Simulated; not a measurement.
# Angle-resolved view of the (111) face of CsCl-type YCu (slab Y6Cu5)

Aim: the bands that angle-resolved photoemission would see on the (111) face of CsCl-type YCu (slab Y6Cu5), and the vacuum level.

Main program and level: unnamed code; DFT, LDA, plane-wave PAW, default files, scalar-relativistic.

## 1. Starting point

The cell holds 11 atoms: 6 Y and 5 Cu. Its edges and angles: a = 4.891 Å, b = 4.891 Å, c = 25.983 Å, α = 90.0°, β = 90.0°, γ = 60.0°. It derives from YCu. How the cell was made: not stoichiometric; both faces alike. Regions: L1, 1 atom (1 Y); L2, 1 atom (1 Cu); L3, 1 atom (1 Y); mid, 3 atoms (2 Y and 1 Cu); rest, 5 atoms (3 Cu and 2 Y). Vacuum lies along c.

## 2. Layer-resolved bands, DOS and potential

The main run: bands along the zone's path, each state's share in the top and middle regions, the DOS and the planar potential.

File input.yaml:

```yaml
crystal:
  lattice:
    - [4.8905136848, 0.0, 0.0]
    - [2.4452568424, 4.2353090886, 0.0]
    - [0.0, 0.0, 25.9827192565]
  atoms:
    - { symbol: "Y", position: [1.0, 0.0, 0.6825896944] }
    - { symbol: Cu, position: [0.3333333333, 0.3333333333, 0.6459232454] }
    - { symbol: "Y", position: [0.6666666667, 0.6666666667, 0.609973711] }
    - { symbol: Cu, position: [1.0, 0.0, 0.57684122] }
    - { symbol: "Y", position: [0.3333333333, 0.3333333333, 0.53842061] }
    - { symbol: Cu, position: [0.6666666667, 0.6666666667, 0.5] }
    - { symbol: "Y", position: [1.0, 0.0, 0.46157939] }
    - { symbol: Cu, position: [0.3333333333, 0.3333333333, 0.4228757765] }
    - { symbol: "Y", position: [0.6666666667, 0.6666666667, 0.3899212787] }
    - { symbol: Cu, position: [1.0, 0.0, 0.3540342007] }
    - { symbol: "Y", position: [0.3333333333, 0.3333333333, 0.3171796631] }
kpoints:
  mp_grid: { grid: [12, 12, 1] }
scf:
  occupations: { method: fermi_dirac, width: 0.05 }
  n_extra_bands: 15
hamiltonian:
  xc: lda
  pseudopotentials: { kind: paw }
output:
  forces: true
  write_potential: true
  volumetric_format: []
  dos:
    projected: true
    de: 0.05
    e_range: [-30, 12]
    method: { smearing: { sigma: 0.15, scheme: gaussian } }
  eigenstates:
    kpoints:
      - [-0.33333333, 0.33333333, 0.0]
      - [-0.375, 0.3125, 0.0]
      - [-0.41666667, 0.29166667, 0.0]
      - [-0.45833333, 0.27083333, 0.0]
      - [0.5, 0.25, 0.0]
      - [0.45833333, 0.22916667, 0.0]
      # [... 30 more points ...]
      - [-0.375, 0.25, 0.0]
      - [-0.35416667, 0.29166667, 0.0]
    e_range: [-8.0, 4.0]
    unfold:
      supercell_matrix: [[1, 0, 0], [0, 1, 0], [0, 0, 1]]
      layers:
        axis: 3
        edges: [0.163231, 0.406398, 0.410702, 0.589067, 0.593407, 0.836538]
```

The run is started by

```bash
> dft run input.yaml --threads 8 --pin off --max-ram 20480MiB --backend cpu --events-out ev --progress --plain --runs-dir out
```

Then come: A slab without images along the normal; Z+1 stand-in on atom 1; Z+1 stand-in on atom 2; Z+1 stand-in on atom 3; Z+1 stand-in on atom 6; Z+1 stand-in on atom 5; shifts from the Z+1 runs; constant-energy maps. Settings of the main run: cutoff 420 eV, 12×12×1 k-mesh, Fermi-Dirac occupations, smearing width 0.05 eV, photon energies (21.2, 60, 150, 1486.7, 9251.7) eV, gaussian fwhm 0.15 eV, lorentzian fwhm at zero 0.1 eV, sample temperature 300 K, light linear, emission gaussian fwhm 0.5 eV, emission angle 45 deg from the normal, DOS method Gaussian, spectral half width 0.05 eV, supercell matrix ([1, 0, 0], [0, 1, 0], [0, 0, 1]), paw, PAW set soft 2.

**Question.** What will these runs give for the work function; and Y core shifts among the listed atoms, from the last listed one?

The Fermi level of the (111) face of CsCl-type YCu (slab Y6Cu5) lies 2.75 eV below the vacuum. Only the strongest levels a point were stored, too few to count surface states. Core shifts by the Z+1 route: Y -0.09 to +0.86 eV; Cu +0.00 to +0.01 eV.

| Item | Value |
| --- | --- |
| work function | 2.75 eV |
| Cu 3d centre of the filled part above −10 eV, from the plotted curve, middle | -3.18 eV |
| Y 4d centre of the filled part above −10 eV, from the plotted curve, middle | -2.03 eV |
| Y 4d centre of the filled part above −10 eV, from the plotted curve, layer 1 | -1.52 eV |
| Y 4d centre of the filled part above −10 eV, from the plotted curve, layer 3 | -1.90 eV |
| Y core shifts among the listed atoms, from the last listed one | -0.09 to +0.86 eV |

Among the sites run, the most bound Y 3d level is that of Y1 (layer 1), bonded to 4 Cu and 3 Y; the least bound, 0.95 eV shallower, that of Y3 (layer 3), bonded to 7 Cu and 6 Y. At 21.2 eV the valence spectrum has its highest listed peaks within 10.8 eV at 0.3 eV (Y 4d), 2.5 eV (Y 4d) and 3.2 eV (Cu 3d). At 1486.7 eV the valence spectrum has its highest listed peak within 13 eV at 3.2 eV (Cu 3d), and the deeper Y 4p line at 22.5 eV is higher still (without the spin–orbit splitting that a measurement shows). The shell named is the one with most of the intensity, cross sections included, not always the one with most states there. With Coulomb interaction cut along the normal, the work function stays within 0.02 eV. The structure comes from a computed Materials Project entry, not from a measurement. Small or evenly spaced maxima in the DOS and spectra can be ripples of the k-mesh or the slab's few quantum-well levels. The slab's own atoms span 9.5 Å, so bulk bands appear as a few quantum-well levels, and states of the two faces can mix.

Wall times in the study that this comes from, which may hold more runs than are used here (LDA, 11 atoms, k-mesh 12×12×1, cutoff 420 eV), all on 8 threads of AMD EPYC 7B13 (Zen 3), shared host:

| run | formula | runs | wall time |
| --- | --- | --- | --- |
| SCF, states at listed k-points and DOS | Y6Cu5 | 1 | 45 s |
| SCF and DOS | Y6Cu5 | 1 | 32 s |
| SCF | Y5ZrCu5 | 3 | 19 to 22 s each |
| SCF | Y6ZnCu4 | 2 | 18 to 21 s each |
| SCF and states at listed k-points | Y6Cu5 | 1 | 1.7 min |

[Logs are printed without paths, hosts, clocks, repeated set-up lines and the standing remarks that a program may print on its own settings, such as how far it seeks lower states.]

[Hosts, paths, dates, database ids (printed as entryN), source tags and the programs' standing remarks are cut or masked in the printed files.]

[Maps of the electrostatic potential energy from the program leave out the sawtooth potential of an applied field or a dipole correction, so their vacuum need not be flat; work functions include it.]
